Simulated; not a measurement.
# SiO2 (P4_2/mnm): V_O, q = −1, part 2 of 2

Aim: the structure, spin and electronic states of V_O in SiO2 (P4_2/mnm) with charge −1. The model is a cell of 96 host atoms with 1 O taken out.

Plane-wave PAW DFT, r2SCAN and PBEsol; relaxation and single points of a defect supercell at fixed charge in a uniform background.

So far: The structure; Relaxing the atoms, r2SCAN.

## Step 2: Relaxing the atoms, r2SCAN (continued)

Level of this step: plane-wave PAW DFT, r2SCAN; relaxation of all atoms of a defect supercell at fixed charge in a uniform background; PAW set soft_1.

Relaxation path:

| step | energy less that of the first step (eV) | largest force component (eV/Å) |
| --- | --- | --- |
| 1 | 0.0000 | 3.5288 |
| 2 | -2.3315 | 2.2995 |
| 3 | -3.7159 | 2.2680 |
| 4 | -4.1503 | 0.3288 |
| 5 | -4.2403 | 0.1957 |
| 6 | -4.1594 | 0.7123 |
| 7 | -4.2458 | 0.0910 |
| 8 | -4.2497 | 0.0222 |
| 9 | -4.2499 | 0.0066 |

Relaxation step 6 was tried and not accepted.

The atoms that moved most (Å, from the sites as typed, ahead of the random displacement, the mean shift of all atoms taken out):

| atom | dx | dy | dz | length |
| --- | --- | --- | --- | --- |
| O82 | -0.118 | 0.118 | 0.000 | 0.167 |
| Si84 | 0.013 | -0.013 | 0.140 | 0.141 |
| Si74 | 0.012 | -0.012 | -0.138 | 0.139 |
| O30 | 0.019 | -0.059 | -0.054 | 0.082 |
| O44 | 0.059 | -0.017 | -0.054 | 0.082 |
| O55 | 0.058 | -0.018 | 0.054 | 0.081 |
| O53 | 0.016 | -0.058 | 0.054 | 0.081 |
| Si52 | -0.048 | 0.047 | 0.000 | 0.067 |

The largest force component ends at 0.0066 eV/Å, within the tolerance of 0.02 eV/Å. The energy fell by 4.25 eV, counted from the randomly displaced start.

Neighbours of the ideal centre at the end:

| atom | distance (Å) |
| --- | --- |
| Si84 | 1.647 |
| Si74 | 1.651 |
| Si28 | 1.798 |
| O82 | 2.468 |
| O80 | 2.518 |
| O79 | 2.518 |
| O88 | 2.520 |
| O78 | 2.523 |

Among the atoms that came to bonding distance: Si74–Si84 2.39 Å (from 2.67).

## Step 3: Single point on the relaxed structure

The relaxed structure is kept and the sampling changed to a 2×2×2 shifted mesh. This run also reports how far each state near the gap is spread, and the spin density at the nuclei.

The sampling is now a 2×2×2 shifted mesh.

qm1_M1.point/input.yaml reads:

```yaml
crystal:
  checkpoint: "../qm1_M1.relax.run"
  host: checkpoint
total_charge: -1
basis:
  ecutwfc: 500
  xc_grid: 2
hamiltonian:
  xc: r2scan
  pseudopotentials: { kind: paw, paw: { folder: soft_1 } }
kpoints:
  mp_grid: { grid: [2, 2, 2], shift: [0.5, 0.5, 0.5] }
magnetization:
  spin_polarized: true
  initial_magnetization: 1
  spin_locking: { lock_magnetization: hard }
scf:
  occupations: { method: fermi_dirac, width: 0.01 }
  max_iter: 60
output:
  forces: true
  eigenvalues: true
  charged_corrections:
    epsilon: [3.41, 3.41, 3.58]
    static_epsilon: [11.6, 11.6, 9.01]
    defect_position: [0.528052, 0.721948, 0.375]
  eigenstates: { localisation: true }
  populations: true
  efg: {}
checkpoint:
  read: "../qm1_M1.relax.run"
  write: "../qm1_M1.point.run"
  compress: false
  write_wavefunctions: false
  write_every: 100000
```

Run with:

```
dft run input.yaml --threads 8 --pin off --max-ram 22609MiB --backend cpu --events-out ev --progress --plain --runs-dir out
```

Numbers of over 12 decimals in the logs are rounded to 6 here.

The log of the run:

```text
[...]
crystal.checkpoint: the structure is that of <dir>, a `relax` run, at its step 9: its result, under r2scan at a charge of -1 e; 95 atoms read, 0 with a starting moment; crystal.structure_sha256 for this input is
[...]
Crystal: 95 atoms, lattice volume = 747.688 Å³
Basis set: ecut = 500 eV, 18959 PW (Γ), exchange–correlation on 150×150×180 points (8 copies of the dense FFT grid, shifted against one another)
Bands: 349, of which v1, the nominal top of the filled ones, is band 254 counted from 1 (253 counted from 0)
Symmetry: 1 space group operations
[...]
k-points: 4 of 8 (time reversal used)
[...]
Stability of the state it starts from, as read at its close in the collinear treatment: not read, because the mixer in use, unlike msr1, does not test its closes by its own steps (another_mixer); its run was given moments
Starting moments: Σ|m| = 1 μB on 95 of 95 sites; this step starts from the density that it was given
[...]
SCF iter   8: F=-56361.423989 eV  HF=-56361.423989 eV  |F-HF|=8.88e-10  |Δ(HF+E_count)|=   1.76e-8  Δρ=6.21e-7 (↑6.21e-7 ↓6.13e-7)  dr2=5.97e-9  dr2_τ=1.31e-10  dr2_m=6.22e-11  M=1.000 μB ∫|m|=1.129 μB  ethr=9.82e-12  ⟨swp⟩=3.9  Hψ=6374  notcnv=0
SCF 1 converged in 8 iterations: F = -56361.423989 eV  dr2 = 5.97e-9
[...]
this state was not tested for a lower state beside it, because the mixer in use, unlike msr1, does not test its closes by its own steps (another_mixer; see scf.mixing.algorithm and scf.lower_state_search)
SCF converged after 8 iterations
Magnetization: 1.0000 μB (254.0000 up, 253.0000 down)
Absolute magnetization: 1.1297 μB (∫|ρ↑−ρ↓|, with the PAW one-centre terms)
[...]
Per-site moments (μB) at R_I (Å): [(-0.000127747, 0.725081), (1.7376028099530912e-5, 0.721305), (9.165129874025235e-7, 0.727272), [... 92 left out ...]
Free energy (F): -56361.423989 eV
[...]
Internal energy: -56361.423989 eV  (E = F + TS)
E sigma→0 (E₀):  -56361.423989 eV
Fermi energy:    15.522666 (↑ 15.523212, ↓ 13.820668) eV
[...]
--- Forces (eV/Å), atoms counted from 1 ---
  atom   1  Si    -0.00081616    -0.00026020     0.00060636
  atom   2  Si     0.00028699    -0.00337991    -0.00050445
  [... 25 atoms left out ...]
  atom  28  Si     0.02175345    -0.02248956    -0.00097218
  [... 1 atom left out ...]
  atom  30  O     -0.02130844    -0.01154179     0.01001557
  [... 22 atoms left out ...]
  atom  53  O      0.01244455    -0.00013882    -0.01360236
  [... 20 atoms left out ...]
  atom  74  Si     0.00612937     0.00143049    -0.00367533
  [... 3 atoms left out ...]
  atom  78  O     -0.03202114    -0.02149150    -0.00219315
  atom  79  O      0.02337110     0.02400770     0.00039091
  atom  80  O     -0.00446550     0.00363292     0.00331845
  [... 1 atom left out ...]
  atom  82  O     -0.00084949     0.00818769     0.00167476
  [... 1 atom left out ...]
  atom  84  Si    -0.00097623    -0.00131466     0.00051552
  [... 3 atoms left out ...]
  atom  88  O     -0.00323008     0.00119384    -0.00078953
  [... 7 atoms left out ...]
  max |Σ_I F_I| component: 4.90e-3 eV/Å
--- PAW observables at the nuclei: V_zz in 10²¹ V/m², potentials from the cell's mean, atoms counted from 1 ---
  [... 54 lines on atoms farther from the defect left out ...]
  atom  28  Si V_zz =    -4.335921   η = 0.1635   by run symmetry: allowed
            electrostatic potential = -1361.760930 V   contact ρ = 12853.170124 e/Å³   contact ρ_s (e/Å³): all electrons +13.997013, valence +13.898446
  [... 2 lines on atoms farther from the defect left out ...]
  atom  30  O  V_zz =   -10.557605   η = 0.3881   by run symmetry: allowed
[...]
atom  53  O  V_zz =   -10.556991   η = 0.3881   by run symmetry: allowed
[...]
atom  74  Si V_zz =    -4.275203   η = 0.3234   by run symmetry: allowed
[...]
atom  78  O  V_zz =   -10.901024   η = 0.1720   by run symmetry: allowed
[...]
atom  79  O  V_zz =   -10.903508   η = 0.1731   by run symmetry: allowed
[...]
atom  80  O  V_zz =   -10.908081   η = 0.1730   by run symmetry: allowed
[...]
atom  82  O  V_zz =    -9.339605   η = 0.3742   by run symmetry: allowed
[...]
atom  84  Si V_zz =    -4.270164   η = 0.3206   by run symmetry: allowed
[...]
atom  88  O  V_zz =   -10.910927   η = 0.1744   by run symmetry: allowed
[...]
F Makov-Payne    = n/a  (the rows are of the electrons' constant alone; dft place-levels tells what screens the charge)
[...]
--- Band table (eV; the first three rows and the last of 8) ---
[...]
[... further k-points left out ...]
--- Löwdin populations: 95 sites ---
  site symbol       q [e]    m [muB]
     0     Si      2.3567    -0.0003
     1     Si      2.3476     0.0015
  [... 25 atoms left out ...]
    27     Si      2.8103     0.5891
  [... 1 atom left out ...]
    29      O      6.7400     0.0451
  [... 22 atoms left out ...]
    52      O      6.7400     0.0449
  [... 20 atoms left out ...]
    73     Si      2.7071     0.0411
  [... 3 atoms left out ...]
    77      O      6.7320     0.0022
    78      O      6.7319     0.0021
    79      O      6.7320     0.0022
  [... 1 atom left out ...]
    81      O      6.7564     0.0416
  [... 1 atom left out ...]
    83     Si      2.7080     0.0392
  [... 3 atoms left out ...]
    87      O      6.7319     0.0021
  [... 7 atoms left out ...]
  spilling = 0.012073 (of n_electrons = 507.000000)
```

The job ended after 3.4 min (8 threads of Arm Neoverse V2, shared host; peak memory 11 GiB; 23 min of CPU time).

Reading the cycles: dr2 is the Hartree energy of the density residual (eV), the measure of convergence; HF is the Harris–Foulkes estimate of the energy, which meets the free energy F at convergence.

Under r2SCAN at a 2×2×2 shifted mesh the largest force component on this structure is 0.03 eV/Å.

From eigenstates.tsv, first k-point; energies on the run's zero. The participation number counts the atoms that a state is spread over, of 95; bands count from 0.

| spin | band | energy (eV) | occupation | participation | largest share on | share |
| --- | --- | --- | --- | --- | --- | --- |
| down | 247 | 9.001 | 1.00 | 40.5 | O82 | 0.07 |
| down | 248 | 9.079 | 1.00 | 48.8 | O81 | 0.04 |
| down | 249 | 9.163 | 1.00 | 40.7 | O82 | 0.07 |
| down | 250 | 9.307 | 1.00 | 57.6 | O82 | 0.04 |
| down | 251 | 9.832 | 1.00 | 63.4 | O82 | 0.02 |
| down | 252 | 11.143 | 1.00 | 7.2 | Si84 | 0.24 |
| down | 253 | 16.438 | 0.00 | 9.4 | Si74 | 0.22 |
| down | 254 | 16.665 | 0.00 | 6.1 | Si28 | 0.36 |
| down | 255 | 17.002 | 0.00 | 79.5 | Si84 | 0.03 |
| down | 256 | 18.012 | 0.00 | 76.4 | Si4 | 0.03 |
| down | 257 | 18.268 | 0.00 | 64.6 | Si4 | 0.04 |
| up | 248 | 9.073 | 1.00 | 49.0 | O81 | 0.04 |
| up | 249 | 9.143 | 1.00 | 44.4 | O82 | 0.06 |
| up | 250 | 9.297 | 1.00 | 57.5 | O82 | 0.04 |
| up | 251 | 9.823 | 1.00 | 63.5 | O24 | 0.02 |
| up | 252 | 10.721 | 1.00 | 8.9 | Si84 | 0.20 |
| up | 253 | 14.634 | 1.00 | 5.3 | Si28 | 0.39 |
| up | 254 | 16.416 | 0.00 | 8.9 | Si84 | 0.22 |
| up | 255 | 16.989 | 0.00 | 80.4 | Si84 | 0.03 |
| up | 256 | 17.998 | 0.00 | 76.3 | Si4 | 0.03 |
| up | 257 | 18.220 | 0.00 | 57.6 | Si84 | 0.04 |
| up | 258 | 18.332 | 0.00 | 62.4 | Si14 | 0.04 |

Under r2SCAN at the first k-point of a 2×2×2 shifted mesh, the highest filled state is spin up, spread over 5 of 95 atoms, and the lowest empty one, 1.78 eV above it, is spin up, spread over 9 of 95 atoms.

Valence electrons by atom (Löwdin), nearest atoms first, with the excess over far atoms of the same element, which can also hold differences between inequivalent host sites (the log counts sites from 0):

| atom | distance from the centre (Å) | electrons | excess |
| --- | --- | --- | --- |
| Si84 | 1.65 | 2.708 | 0.360 |
| Si74 | 1.65 | 2.707 | 0.359 |
| Si28 | 1.80 | 2.810 | 0.462 |
| O82 | 2.47 | 6.756 | 0.018 |
| O80 | 2.52 | 6.732 | -0.007 |
| O79 | 2.52 | 6.732 | -0.007 |
| O88 | 2.52 | 6.732 | -0.007 |
| O78 | 2.52 | 6.732 | -0.007 |

The largest moments in the atoms' spheres: Si28 0.17, O30 0.05, O44 0.05, O55 0.05, O53 0.05, O82 0.04 μB.

Isotropic hyperfine couplings from the contact spin densities (Fermi contact term with core polarisation, no dipolar part), the largest:

| atom | isotope | distance from the centre (Å) | contact spin density (e/Å³) | A (MHz) |
| --- | --- | --- | --- | --- |
| Si28 | 29Si | 1.80 | 14.0 | -1843.3 |
| Si74 | 29Si | 1.65 | 1.93 | -253.9 |
| Si84 | 29Si | 1.65 | 1.87 | -246.8 |
| O82 | 17O | 2.47 | 1.37 | -123.3 |
| O44 | 17O | 2.60 | 0.883 | -79.4 |
| O30 | 17O | 2.60 | 0.882 | -79.2 |
| O53 | 17O | 2.60 | 0.881 | -79.1 |
| O55 | 17O | 2.60 | 0.880 | -79.1 |
| Si52 | 29Si | 4.18 | 0.591 | -77.9 |
| O80 | 17O | 2.52 | 0.114 | -10.3 |

## Step 4: Single point, PBEsol

PBEsol on the same structure is run to see how far the result rests on the functional, though not on the errors that semilocal functionals share; the sampling changes too, to one point at (¼, ¼, ¼), so differences hold both changes.

The sampling is now one point at (¼, ¼, ¼).

qm1_M1.pbesol/input.yaml reads:

```yaml
crystal:
  checkpoint: "../qm1_M1.relax.run"
  host: checkpoint
total_charge: -1
basis:
  ecutwfc: 420
  xc_grid: 2
hamiltonian:
  xc: pbesol
  pseudopotentials: { kind: paw, paw: { folder: soft_1 }, xc_functional: pbe }
kpoints:
  mp_grid: { grid: [1, 1, 1], shift: [0.25, 0.25, 0.25] }
magnetization:
  spin_polarized: true
  initial_magnetization: 1
  spin_locking: { lock_magnetization: hard }
scf:
  occupations: { method: fermi_dirac, width: 0.01 }
  max_iter: 60
output:
  forces: true
  eigenvalues: true
  charged_corrections:
    epsilon: [3.41, 3.41, 3.58]
    static_epsilon: [11.6, 11.6, 9.01]
    defect_position: [0.528052, 0.721948, 0.375]
checkpoint:
  write: "../qm1_M1.pbesol.run"
  compress: false
  write_wavefunctions: false
  write_every: 100000
```

The log of the run:

```text
[...]
Crystal: 95 atoms, lattice volume = 747.688 Å³
Basis set: ecut = 420 eV, 14657 PW (Γ), exchange–correlation on 144×144×160 points (8 copies of the dense FFT grid, shifted against one another)
Bands: 349, of which v1, the nominal top of the filled ones, is band 254 counted from 1 (253 counted from 0)
Symmetry: 1 space group operations
[...]
k-points: 1
[...]
Starting moments: Σ|m| = 1 μB on 1 of 95 sites
[...]
SCF iter   1: F=—  HF=-55332.865044 eV  |F-HF|=—  |Δ(HF+E_count)|=         —  Δρ=6.55e-2 (↑6.55e-2 ↓6.45e-2)  dr2=1.03e2  dr2_m=1.21e-1  M=1.000 μB ∫|m|=1.040 μB  β_m=0.30  ethr=3.10e-3  ⟨swp⟩=7.5  Hψ=3555  notcnv=0  defer=53
[...]
--- Forces (eV/Å), atoms counted from 1 ---
  atom   1  Si     0.00520331    -0.00477406     0.01658364
  atom   2  Si    -0.00320376     0.00338256    -0.00752939
  [... 25 atoms left out ...]
  atom  28  Si    -0.24473353     0.24397842    -0.00172102
  [... 1 atom left out ...]
  atom  30  O     -0.02996671    -0.04477131    -0.02360880
  [... 22 atoms left out ...]
  atom  53  O     -0.03644026    -0.04237375     0.02420222
  [... 20 atoms left out ...]
  atom  74  Si     0.11095971    -0.10606519     0.10048922
  [... 3 atoms left out ...]
  atom  78  O     -0.05900270    -0.06462990    -0.00267209
  atom  79  O      0.06656096     0.05214447     0.00073348
  atom  80  O      0.06875973     0.05780651    -0.00015606
  [... 1 atom left out ...]
  atom  82  O      0.07114398    -0.06487399     0.00038963
  [... 1 atom left out ...]
  atom  84  Si     0.10663323    -0.10580483    -0.10488323
  [... 3 atoms left out ...]
  atom  88  O     -0.05846078    -0.07250155     0.00192345
  [... 7 atoms left out ...]
  max |Σ_I F_I| component: 9.28e-6 eV/Å
[...]
--- Band table (eV) ---
[...]
[key lines of the parts left out:]
SCF converged after 10 iterations
Magnetization: 1.0000 μB (254.0000 up, 253.0000 down)
Free energy (F): -55305.245138 eV
Fermi energy:    15.290815 (↑ 15.313527, ↓ 13.501444) eV
```

The job ended after 29 s (8 threads; peak memory 2.9 GiB).

Under PBEsol at one point at (¼, ¼, ¼) the largest force component on this structure is 0.24 eV/Å, so it isn't at rest in these settings. Filled and empty levels lie 1.04 eV apart, against 1.78 eV under r2SCAN at the same k-points.

The largest moments in the atoms' spheres: Si28 0.16, O44 0.05, O53 0.04, O30 0.04, O55 0.04, O82 0.04 μB.

From the caveats of place-levels on the r2SCAN run of this state at a 2×2×2 shifted mesh, each cut to its opening words:

- charge −1 (1 μB): flagged: stability check not made

## Step 5: What came out

```json
{
 "charge": "−1",
 "total moment": "1.00 μB, locked in the input",
 "energy gained in the first finished relaxation of this state as set up": "4.25 eV, from the randomly displaced start",
 "largest displacement from the ideal sites (r2SCAN)": "0.17 Å",
 "atoms nearest to the centre (r2SCAN)": "Si 1.65, Si 1.65, Si 1.80, O 2.47, O 2.52, O 2.52, O 2.52, O 2.52 Å",
 "correction by place-levels, image charge and alignment (r2SCAN)": "0.30 eV",
 "highest filled state at the first k-point": "spin up, spread over 5 of 95 atoms",
 "lowest empty state at the first k-point": "1.78 eV above it, spin up, spread over 9 of 95 atoms",
 "largest contact hyperfine coupling": "-1843 MHz (29Si, Si28)"
}
```

What this shows: At charge −1 the cell relaxes by 4.25 eV from its start (a figure that depends in part on that start) in its first finished relaxation; after the last one (r2SCAN) atoms stand up to 0.17 Å from the ideal sites; at the first k-point the highest filled state is spread over 5 of 95 atoms and the lowest empty one lies 1.78 eV above it. place-levels (r2SCAN) holds charge −1 at 1 μB, and puts (0/−1) at 5.43 eV above the valence top, with a gap of 6.53 eV. The energy fell by 4.250 eV from the randomly displaced start; against the sites as typed, O82 ends farthest off, by 0.17 Å, once the mean shift is taken out. Against a neutral run at the same places, place-levels reads the difference in charge as narrow (1.01 Å where it is widest against the cell, wide from 1.37 Å); the carrier so read can be that of either run. Keep in mind: r2SCAN makes the gap too small and tends to spread out bound carriers.

[Logs are printed without paths, hosts, clocks, repeated set-up lines and the standing remarks that a program may print on its own settings, such as how far it seeks lower states.]

[Hosts, paths, dates, database ids (printed as entryN), source tags and the programs' standing remarks are cut or masked in the printed files.]

[A defect's name tells the site on which it was built; relaxed atoms can leave that site.]

[For some hosts the program warned that the k-mesh of the response run may be too coarse for force constants and the static dielectric constant; such warnings are not shown here.]
